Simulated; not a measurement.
# Charge state 0 of Ta_Sn in SnO2 (P4_2/mnm)

Aim: the structure, spin and electronic states of Ta_Sn in SnO2 (P4_2/mnm) with charge 0. The model is a cell of 72 host atoms with 1 Sn taken out and 1 Ta put in.

Calculated with an electronic-structure code; plane-wave PAW DFT, r2SCAN; relaxation and single points of a defect supercell.

## 1. The structure

The cell holds 72 atoms: 23 Sn, 48 O and 1 Ta. Its edges and angles: a = 9.516 Å, b = 9.516 Å, c = 9.602 Å, α = 90.0°, β = 90.0°, γ = 90.0°. It derives from SnO2 (space group P4_2/mnm). Nearest the centre at fractional (0.500, 0.500, 0.667): Ta68 at 0.00 Å, O71 at 2.06 Å, O18 at 2.06 Å, O28 at 2.07 Å, O45 at 2.07 Å, O34 at 2.07 Å, O51 at 2.07 Å, Sn62 at 3.20 Å.

Screening for the image-charge correction: ε∞ = (4.60, 4.60, 4.91), ε0 = (13.48, 13.48, 10.42), from a response run on this crystal (DFPT, PBEsol) at that run's own cell.

The cell's shortest repeat is 9.5 Å.

The total moment is held at 1 μB.

## 2. Relaxation, r2SCAN

Each atom starts 0.05 Å or so off its site in a random direction: a symmetric start keeps its symmetry, and would miss off-centre moves and Jahn–Teller distortions. Forces are taken at one point at (¼, ¼, ¼). The electron count is odd, so at least one spin is unpaired; this run locks the moment at 1 μB.

File q0_M1.relax/input.yaml:

```yaml
crystal:
  lattice:
    - [9.51550307, 0.0, 0.0]
    - [0.0, 9.51550307, 0.0]
    - [0.0, 0.0, 9.60204439]
  atoms:
    - { symbol: Sn, position: [0.25, 0.25, 0.16666667] }
    - { symbol: Sn, position: [0.0, 0.0, 0.0] }
    - { symbol: O, position: [0.09702862, 0.40297138, 0.16666667] }
    - { symbol: O, position: [0.40297138, 0.09702862, 0.16666667] }
    - { symbol: O, position: [0.15297138, 0.15297138, 0.0] }
    - { symbol: O, position: [0.34702862, 0.34702862, 0.0] }
    - { symbol: Sn, position: [0.25, 0.25, 0.5] }
    - { symbol: Sn, position: [0.0, 0.0, 0.33333333] }
    - { symbol: O, position: [0.09702862, 0.40297138, 0.5] }
    - { symbol: O, position: [0.40297138, 0.09702862, 0.5] }
    - { symbol: O, position: [0.15297138, 0.15297138, 0.33333333] }
    - { symbol: O, position: [0.34702862, 0.34702862, 0.33333333] }
    - { symbol: Sn, position: [0.25, 0.25, 0.83333333] }
    - { symbol: Sn, position: [0.0, 0.0, 0.66666667] }
    - { symbol: O, position: [0.09702862, 0.40297138, 0.83333333] }
    - { symbol: O, position: [0.40297138, 0.09702862, 0.83333333] }
    - { symbol: O, position: [0.15297138, 0.15297138, 0.66666667] }
    - { symbol: O, position: [0.34702862, 0.34702862, 0.66666667] }
    - { symbol: Sn, position: [0.25, 0.75, 0.16666667] }
    - { symbol: Sn, position: [0.0, 0.5, 0.0] }
    - { symbol: O, position: [0.09702862, 0.90297138, 0.16666667] }
    - { symbol: O, position: [0.40297138, 0.59702862, 0.16666667] }
    - { symbol: O, position: [0.15297138, 0.65297138, 0.0] }
    - { symbol: O, position: [0.34702862, 0.84702862, 0.0] }
    - { symbol: Sn, position: [0.25, 0.75, 0.5] }
    - { symbol: Sn, position: [0.0, 0.5, 0.33333333] }
    - { symbol: O, position: [0.09702862, 0.90297138, 0.5] }
    - { symbol: O, position: [0.40297138, 0.59702862, 0.5] }
    - { symbol: O, position: [0.15297138, 0.65297138, 0.33333333] }
    - { symbol: O, position: [0.34702862, 0.84702862, 0.33333333] }
    - { symbol: Sn, position: [0.25, 0.75, 0.83333333] }
    - { symbol: Sn, position: [0.0, 0.5, 0.66666667] }
    - { symbol: O, position: [0.09702862, 0.90297138, 0.83333333] }
    - { symbol: O, position: [0.40297138, 0.59702862, 0.83333333] }
    - { symbol: O, position: [0.15297138, 0.65297138, 0.66666667] }
    - { symbol: O, position: [0.34702862, 0.84702862, 0.66666667] }
    - { symbol: Sn, position: [0.75, 0.25, 0.16666667] }
    - { symbol: Sn, position: [0.5, 0.0, 0.0] }
    - { symbol: O, position: [0.59702862, 0.40297138, 0.16666667] }
    - { symbol: O, position: [0.90297138, 0.09702862, 0.16666667] }
    - { symbol: O, position: [0.65297138, 0.15297138, 0.0] }
    - { symbol: O, position: [0.84702862, 0.34702862, 0.0] }
    - { symbol: Sn, position: [0.75, 0.25, 0.5] }
    - { symbol: Sn, position: [0.5, 0.0, 0.33333333] }
    - { symbol: O, position: [0.59702862, 0.40297138, 0.5] }
    - { symbol: O, position: [0.90297138, 0.09702862, 0.5] }
    - { symbol: O, position: [0.65297138, 0.15297138, 0.33333333] }
    - { symbol: O, position: [0.84702862, 0.34702862, 0.33333333] }
    - { symbol: Sn, position: [0.75, 0.25, 0.83333333] }
    - { symbol: Sn, position: [0.5, 0.0, 0.66666667] }
    - { symbol: O, position: [0.59702862, 0.40297138, 0.83333333] }
    - { symbol: O, position: [0.90297138, 0.09702862, 0.83333333] }
    - { symbol: O, position: [0.65297138, 0.15297138, 0.66666667] }
    - { symbol: O, position: [0.84702862, 0.34702862, 0.66666667] }
    - { symbol: Sn, position: [0.75, 0.75, 0.16666667] }
    - { symbol: Sn, position: [0.5, 0.5, 0.0] }
    - { symbol: O, position: [0.59702862, 0.90297138, 0.16666667] }
    - { symbol: O, position: [0.90297138, 0.59702862, 0.16666667] }
    - { symbol: O, position: [0.65297138, 0.65297138, 0.0] }
    - { symbol: O, position: [0.84702862, 0.84702862, 0.0] }
    - { symbol: Sn, position: [0.75, 0.75, 0.5] }
    - { symbol: Sn, position: [0.5, 0.5, 0.33333333] }
    - { symbol: O, position: [0.59702862, 0.90297138, 0.5] }
    - { symbol: O, position: [0.90297138, 0.59702862, 0.5] }
    - { symbol: O, position: [0.65297138, 0.65297138, 0.33333333] }
    - { symbol: O, position: [0.84702862, 0.84702862, 0.33333333] }
    - { symbol: Sn, position: [0.75, 0.75, 0.83333333] }
    - { symbol: Ta, position: [0.5, 0.5, 0.66666667] }
    - { symbol: O, position: [0.59702862, 0.90297138, 0.83333333] }
    - { symbol: O, position: [0.90297138, 0.59702862, 0.83333333] }
    - { symbol: O, position: [0.65297138, 0.65297138, 0.66666667] }
    - { symbol: O, position: [0.84702862, 0.84702862, 0.66666667] }
  host:
    repeats: [2, 2, 3]
    atoms:
      - { symbol: Sn, position: [0.5, 0.5, 0.5] }
      - { symbol: Sn, position: [0.0, 0.0, 0.0] }
      - { symbol: O, position: [0.19405723, 0.80594277, 0.5] }
      - { symbol: O, position: [0.80594277, 0.19405723, 0.5] }
      - { symbol: O, position: [0.30594277, 0.30594277, 0.0] }
      - { symbol: O, position: [0.69405723, 0.69405723, 0.0] }
basis:
  ecutwfc: 500
  xc_grid: 2
hamiltonian:
  xc: r2scan
  pseudopotentials: { kind: paw, paw: { folder: soft_1 } }
kpoints:
  mp_grid: { grid: [1, 1, 1], shift: [0.25, 0.25, 0.25] }
magnetization:
  spin_polarized: true
  initial_magnetization: 1
  spin_locking: { lock_magnetization: hard }
scf:
  occupations: { method: fixed }
  max_iter: 100
output:
  forces: true
  charged_corrections:
    epsilon: [4.6, 4.6, 4.91]
    static_epsilon: [13.48, 13.48, 10.42]
    defect_position: [0.5, 0.5, 0.666667]
relax:
  f_tol: 0.02
  max_steps: 80
  random_displacement: { amplitude: 0.05, seed: 4764 }
checkpoint:
  write: "../q0_M1.relax.run"
  compress: false
  write_wavefunctions: true
  write_every: 100000
```

Run with:

```console
$ dft run input.yaml --threads 4 --pin off --max-ram 15073MiB --backend cpu --events-out ev --progress --plain --runs-dir out
```

Numbers of over 12 decimals in the logs are rounded to 6 here.

Output:

```text
[... repeated set-up lines and file paths are left out, and long positions are rounded to six places ...]
Warning: This run holds its total moment fixed (magnetization.spin_locking.lock_magnetization: hard) and mixes its density by anderson or broyden (scf.mixing.algorithm, typed or taken by auto). [...]
Engine: dft, aarch64-unknown-linux-gnu
Pseudopotentials: kind: paw
Pseudopotential: Sn, paw, valence charge 14, recommended cutoff 500 eV (meta_gga), soft_1/Sn.paw
Pseudopotential: O, paw, valence charge 6, recommended cutoff 500 eV (meta_gga), soft_1/O.paw
Pseudopotential: Ta, paw, valence charge 13, recommended cutoff 500 eV (meta_gga), soft_1/Ta.paw
Functional definition: r2SCAN
  parameter k0 = 0.174
  parameter k1 = 0.065
  parameter a1 = 4.9479
  exchange = r2scan_x(k0 = k0, k1 = k1, a1 = a1)
  correlation = r2scan_c
Crystal: 72 atoms, lattice volume = 869.415 Å³
Basis set: ecut = 500 eV, 22119 PW (Γ), exchange–correlation on 144×144×144 points (8 copies of the dense FFT grid, shifted against one another)
Bands: 384, of which v1, the nominal top of the filled ones, is band 312 counted from 1 (311 counted from 0)
Symmetry: 1 space group operations
k-points: 1
Non-local potential: Sn, projectors of the file, l = 0: 2, l = 1: 2, l = 2: 2, l = 3: 1
Non-local potential: O, projectors of the file, l = 0: 2, l = 1: 2, l = 2: 1
Non-local potential: Ta, projectors of the file, l = 0: 3, l = 1: 2, l = 2: 2, l = 3: 1
PAW form: soft (Blöchl's): semilocal exchange-correlation on the pseudo side does not see the compensation charge
PAW frozen core: Sn, regenerated for the run's functional (the file was generated under x = pbe(κ = 0.804, μ = 0.219515), c = pbe(β = 0.066725))
PAW frozen core: O, regenerated for the run's functional (the file was generated under x = pbe(κ = 0.804, μ = 0.219515), c = pbe(β = 0.066725))
PAW frozen core: Ta, regenerated for the run's functional (the file was generated under x = pbe(κ = 0.804, μ = 0.219515), c = pbe(β = 0.066725))
PAW one-centre angular grid: Sn, 590 points (default); XC on 160 Gauss nodes
PAW one-centre angular grid: O, 302 points (default); XC on 160 Gauss nodes
PAW one-centre angular grid: Ta, 590 points (default); XC on 160 Gauss nodes
Initial density: superposition of atomic densities (chi_scale 0.1, normalization cell, long waves kept (reshape's long-wave potential 0.14 eV rms))
Starting moments: Σ|m| = 1 μB on 72 of 72 sites
Initial wavefunctions: pseudopotential atomic-orbital guess
Functional: x = r2scan, c = r2scan; τ floored in thin density (d = 2e-4 eV/Å³)
SCF iter   1: F=—  HF=-176141.226156 eV  |F-HF|=—  |Δ(HF+E_count)|=         —  Δρ=4.17e-2 (↑4.07e-2 ↓4.17e-2)  dr2=4.76e1  dr2_τ=1.57e0  dr2_m=5.18e-3  M=1.000 μB ∫|m|=1.015 μB  β_m=1.20  ethr=3.10e-3  ⟨swp⟩=4.0  Hψ=2475  notcnv=0  defer=140
preconditioner: auto → Resta (q_TF=auto, 2.581 Å⁻¹)  ε∞=3.3  [insulator: Δε(μ)=0.166 eV  Ē_g=20.700 eV  n_scr=250 (ndim 8)  ℏωp=31.2 eV  f_vac=0.000  ε∞_Penn≈3.3]
spin=Collinear: Resta preconditioning applied to the charge; magnetization (m = ρ↑ − ρ↓) channel mixes plain (no charge-response kernel on spin).
SCF iter   2: F=—  HF=-176137.719877 eV  |F-HF|=—  |Δ(HF+E_count)|=    3.51e0  Δρ=2.87e-2 (↑2.87e-2 ↓2.66e-2)  dr2=2.06e1  dr2_τ=2.51e-1  dr2_m=2.73e-1  M=1.000 μB ∫|m|=1.131 μB  β_m=1.20  ethr=3.10e-3  ⟨swp⟩=3.0  Hψ=1340  notcnv=0  defer=138  κ⁻¹=1.0e0(r=1)
SCF iter   3: F=—  HF=-176137.690268 eV  |F-HF|=—  |Δ(HF+E_count)|=   2.96e-2  Δρ=1.78e-2 (↑1.69e-2 ↓1.78e-2)  dr2=6.85e0  dr2_τ=7.43e-2  dr2_m=5.88e-2  M=1.000 μB ∫|m|=1.201 μB  β_m=1.20  ethr=3.10e-3  ⟨swp⟩=3.0  Hψ=1685  notcnv=0  defer=136  κ⁻¹=2.8e-1(r=2)
SCF iter   4: F=—  HF=-176138.606031 eV  |F-HF|=—  |Δ(HF+E_count)|=   9.16e-1  Δρ=1.33e-2 (↑1.33e-2 ↓8.17e-3)  dr2=4.10e0  dr2_τ=1.04e-1  dr2_m=2.90e-1  M=1.000 μB ∫|m|=1.166 μB  β_m=1.20  ethr=1.10e-3  ⟨swp⟩=3.0  Hψ=1781  notcnv=0  defer=137  κ⁻¹=4.8e-2(r=3)
SCF iter   5: F=—  HF=-176138.562490 eV  |F-HF|=—  |Δ(HF+E_count)|=   4.35e-2  Δρ=9.76e-3 (↑9.76e-3 ↓7.01e-3)  dr2=2.41e0  dr2_τ=3.99e-2  dr2_m=8.61e-2  M=1.000 μB ∫|m|=1.099 μB  β_m=1.20  ethr=6.59e-4  ⟨swp⟩=3.0  Hψ=1780  notcnv=0  defer=138  κ⁻¹=5.5e-3(r=4)
SCF iter   6: F=—  HF=-176138.747963 eV  |F-HF|=—  |Δ(HF+E_count)|=   1.85e-1  Δρ=1.17e-2 (↑1.17e-2 ↓2.68e-3)  dr2=3.43e0  dr2_τ=8.89e-2  dr2_m=2.56e-1  M=1.000 μB ∫|m|=1.179 μB  β_m=1.20  ethr=3.87e-4  ⟨swp⟩=4.0  Hψ=1274  notcnv=0  defer=141  κ⁻¹=6.6e-4(r=5)
SCF iter   7: F=—  HF=-176138.474870 eV  |F-HF|=—  |Δ(HF+E_count)|=   2.73e-1  Δρ=4.08e-3 (↑4.08e-3 ↓1.42e-3)  dr2=3.99e-1  dr2_τ=8.87e-3  dr2_m=2.89e-2  M=1.000 μB ∫|m|=1.087 μB  β_m=1.20  ethr=3.87e-4  ⟨swp⟩=3.0  Hψ=1463  notcnv=0  defer=141  κ⁻¹=5.3e-4(r=6)
SCF iter   8: F=—  HF=-176138.502150 eV  |F-HF|=—  |Δ(HF+E_count)|=   2.73e-2  Δρ=6.30e-3 (↑6.30e-3 ↓7.12e-4)  dr2=9.20e-1  dr2_τ=2.04e-2  dr2_m=8.21e-2  M=1.000 μB ∫|m|=1.113 μB  β_m=1.20  ethr=6.40e-5  ⟨swp⟩=3.0  Hψ=1262  notcnv=0  defer=141  κ⁻¹=3.2e-4(r=7)
SCF iter   9: F=—  HF=-176138.490534 eV  |F-HF|=—  |Δ(HF+E_count)|=   1.16e-2  Δρ=3.18e-3 (↑3.18e-3 ↓5.82e-4)  dr2=2.41e-1  dr2_τ=5.23e-3  dr2_m=2.00e-2  M=1.000 μB ∫|m|=1.105 μB  β_m=1.20  ethr=6.40e-5  ⟨swp⟩=3.0  Hψ=1265  notcnv=0  defer=141  κ⁻¹=5.6e-5(r=8)
[...]
relax step   3: F+E_penalty+E_count = -176140.33685552 eV  Δ(F+E_penalty+E_count) = -2.971e-1 eV  max|allowed force component| = 5.118e-1 eV/Å  Δτ_max = 0.0591 Å  (7 SCF iters, dr2 threshold 6.15e-5 eV, accepted)
relax step   4: F+E_penalty+E_count = -176140.37896178 eV  Δ(F+E_penalty+E_count) = -4.211e-2 eV  max|allowed force component| = 1.837e-1 eV/Å  Δτ_max = 0.0235 Å  (5 SCF iters, dr2 threshold 6.66e-5 eV, accepted)
relax step   5: F+E_penalty+E_count = -176140.38200197 eV  Δ(F+E_penalty+E_count) = -3.040e-3 eV  max|allowed force component| = 4.566e-2 eV/Å  Δτ_max = 0.0062 Å  (6 SCF iters, dr2 threshold 4.34e-6 eV, accepted)
[...]
relax step   6: F+E_penalty+E_count = -176140.38226601 eV  Δ(F+E_penalty+E_count) = -2.640e-4 eV  max|allowed force component| = 5.648e-3 eV/Å  Δτ_max = 0.0020 Å  (7 SCF iters, accepted)
NSCF: frozen V_eff on 1 k-points
the band table was solved once a step of the walk had ended and its energy, with any forces and stress, was formed, with the checks that follow a solve (3344 applications of the Hamiltonian). They found nothing against the state; [...]
iter 1 solved again at ethr=3.20e-12 eV; its pass at ethr=3.10e-3 eV (dr2=1.99e-8 eV) is discarded
SCF iter   1: F=—  HF=-176140.382266 eV  |F-HF|=—  |Δ(HF+E_count)|=         —  Δρ=9.49e-7 (↑9.46e-7 ↓9.49e-7)  dr2=1.97e-8  dr2_τ=3.78e-10  dr2_m=1.94e-10  M=1.000 μB ∫|m|=1.077 μB  β_m=1.20  ethr=3.20e-12  ⟨swp⟩=2.0  Hψ=2719  notcnv=0
SCF iter   2: F=-176140.382266 eV  HF=-176140.382266 eV  |F-HF|=1.67e-8  |Δ(HF+E_count)|=   1.56e-8  Δρ=7.13e-7 (↑7.13e-7 ↓7.09e-7)  dr2=1.19e-8  dr2_τ=2.01e-10  dr2_m=6.82e-12  M=1.000 μB ∫|m|=1.077 μB  ethr=3.16e-12  ⟨swp⟩=2.0  Hψ=1399  notcnv=0
SCF 7 converged in 2 iterations: F = -176140.382266 eV  dr2 = 1.19e-8
NSCF: frozen V_eff on 1 k-points
the band table was solved once a step of the walk had ended and its energy, with any forces and stress, was formed, with the checks that follow a solve (2428 applications of the Hamiltonian). They found nothing against the state; [...]
SCF converged after 2 iterations
Stability not checked: this state was not tested for a lower state beside it, because the mixer in use, unlike msr1, does not test its closes by its own steps (another_mixer; see scf.mixing.algorithm and scf.lower_state_search)
Magnetization: 1.0000 μB (312.0000 up, 311.0000 down)
Absolute magnetization: 1.0585 μB (∫|ρ↑−ρ↓|, with the PAW one-centre terms)
Spin contamination: 0.0002 ħ² per cell (⟨S²⟩ above its minimum at these occupations)
Per-site moments (μB) at R_I (Å): [(0.00980478, 0.848021), (0.00806824, 0.850278), (0.00651084, 0.848083), [... 69 left out ...]
Free energy (F): -176140.382266 eV
Harris-Foulkes:  -176140.382266 eV  (|F-HF|=1.67e-8)
Internal energy: -176140.382266 eV  (E = F + TS)
E sigma→0 (E₀):  -176140.382266 eV
Fermi energy:    11.873275 (↑ 11.873275, ↓ 8.811921) eV
--- Per-component energies (eV) ---
  E_band       = -2055.432733
  E_kinetic    = 12475.585498
  E_local      = -38076.194927  (includes V_loc(G=0)·N_el)
  E_nonlocal   = 5820.393878
  E_hartree    = 17239.850149
  E_xc         = -6348.050526
  E_vxc        = -7089.804185  (∫ρ·V_xc dr)
  E_paw        = -117450.587193  (= ΣΔE_a)
  E_vpaw       = -10106.592149  (= ΣTr[D̂ρ^β])
  E_aug_tail   = 0.014711  (compensation charges beyond the density's cutoff)
  E_vtau       = 441.462532  (kinetic-family band-sum trace: ∫τ·v_τ [+ j·A + Jᵃ·Aᵃ] dr)
  E_ewald      = -49816.016533
  E_core_change = 14.622676  (= ΣΔE_core)
  E_smearing   = -0.000000  (= −TS)
  E_closure    = -0.000000  (closes the sum)
  Σ components = -176140.382266   (vs F -176140.382266, Δ=0.00e0)
--- Forces (eV/Å), atoms counted from 1 ---
  atom   1  Sn    -0.00182150    -0.00026622    -0.00214214
  atom   2  Sn     0.00166532    -0.00166655     0.00438422
  [... 15 atoms left out ...]
  atom  18  O      0.00292700    -0.00069297    -0.00049466
  [... 9 atoms left out ...]
  atom  28  O      0.00310380    -0.00151598    -0.00165535
  [... 5 atoms left out ...]
  atom  34  O      0.00092296    -0.00113528    -0.00234510
  [... 10 atoms left out ...]
  atom  45  O     -0.00114914    -0.00050037     0.00454272
  [... 5 atoms left out ...]
  atom  51  O     -0.00086123     0.00096774    -0.00067486
  [... 1 atom left out ...]
  atom  53  O     -0.00161908     0.00429802     0.00015587
  [... 2 atoms left out ...]
  atom  56  Sn     0.00143402    -0.00181656     0.00431384
  [... 5 atoms left out ...]
  atom  62  Sn    -0.00091521    -0.00230150    -0.00153047
  [... 5 atoms left out ...]
  atom  68  Ta    -0.00153523    -0.00357193     0.00255672
  [... 2 atoms left out ...]
  atom  71  O      0.00024185    -0.00331504     0.00017289
  [... 1 atom left out ...]
  max |Σ_I F_I| component: 1.46e-3 eV/Å
--- Band table (eV) ---
  k-point 0 ↑: bands = ["-60.8355", "-26.7413", "-26.6873", "-26.5852", [... 376 left out ...] "20.7250", "20.8682", "20.8760", "20.9411"]
  k-point 0 ↓: bands = ["-60.8333", "-26.7377", "-26.6846", "-26.5818", [... 376 left out ...] "20.7688", "20.9075", "20.9176", "20.9825"]
--- Relaxed structure (6 steps of the walk, 6 accepted, 0 SCFs on fresh bases) ---
  F+E_penalty+E_count = -176140.38226601 eV   max|allowed force component| = 5.648e-3 eV/Å
  atoms:
    - { symbol: Sn, position: [0.250039, 0.249928, 0.166872] }
    - { symbol: Sn, position: [-0.000575, -0.000639, 0.000649] }
    [... 15 atoms left out ...]
    - { symbol: O, position: [0.350665, 0.350663, 0.667004] }
    [... 9 atoms left out ...]
    - { symbol: O, position: [0.403957, 0.594735, 0.508301] }
    [... 5 atoms left out ...]
    - { symbol: O, position: [0.404062, 0.594818, 0.825426] }
    [... 10 atoms left out ...]
    - { symbol: O, position: [0.594838, 0.403918, 0.508269] }
    [... 5 atoms left out ...]
    - { symbol: O, position: [0.594896, 0.403959, 0.825368] }
    [... 1 atom left out ...]
    - { symbol: O, position: [0.652842, 0.151659, 0.666674] }
    [... 2 atoms left out ...]
    - { symbol: Sn, position: [0.499401, 0.499367, 0.000937] }
    [... 5 atoms left out ...]
    - { symbol: Sn, position: [0.499447, 0.499351, 0.332710] }
    [... 5 atoms left out ...]
    - { symbol: Ta, position: [0.499443, 0.499389, 0.666825] }
    [... 2 atoms left out ...]
    - { symbol: O, position: [0.648148, 0.648141, 0.666723] }
    [... 1 atom left out ...]
```

Run time: 6.1 min. Hardware: 4 threads of Arm Neoverse V2, shared host; peak memory 4.9 GiB.

Step by step:

```csv
step,energy less that of the first step (eV),largest force component (eV/Å)
1,0.0000,1.9667
2,-1.5492,0.9916
3,-1.8463,0.5118
4,-1.8884,0.1837
5,-1.8914,0.0457
6,-1.8917,0.0056
```

The atoms that moved most (Å, from the sites as typed, ahead of the random displacement, the mean shift of all atoms taken out):

```csv
atom,dx,dy,dz,length
O51,-0.015,0.016,-0.078,0.081
O28,0.015,-0.016,0.078,0.081
O45,-0.016,0.015,0.078,0.081
O34,0.016,-0.015,-0.078,0.081
O18,0.040,0.041,0.001,0.057
O71,-0.041,-0.040,-0.001,0.057
O12,0.014,0.015,0.018,0.028
O59,-0.014,-0.015,-0.018,0.027
```

The largest force component ends at 0.0056 eV/Å, within the tolerance of 0.02 eV/Å. The energy fell by 1.89 eV, counted from the randomly displaced start.

Neighbours of Ta68 at the end:

```csv
atom,distance (Å)
O28,1.991
O51,1.992
O45,1.992
O34,1.992
O71,2.001
O18,2.002
Sn56,3.208
Sn62,3.208
```

(Part 1 of 2 ends here.)

[Logs are printed without paths, hosts, clocks, repeated set-up lines and the standing remarks that a program may print on its own settings, such as how far it seeks lower states.]

[Hosts, paths, dates, database ids (printed as entryN), source tags and the programs' standing remarks are cut or masked in the printed files.]

[A defect's name tells the site on which it was built; relaxed atoms can leave that site.]

[For some hosts the program warned that the k-mesh of the response run may be too coarse for force constants and the static dielectric constant; such warnings are not shown here.]
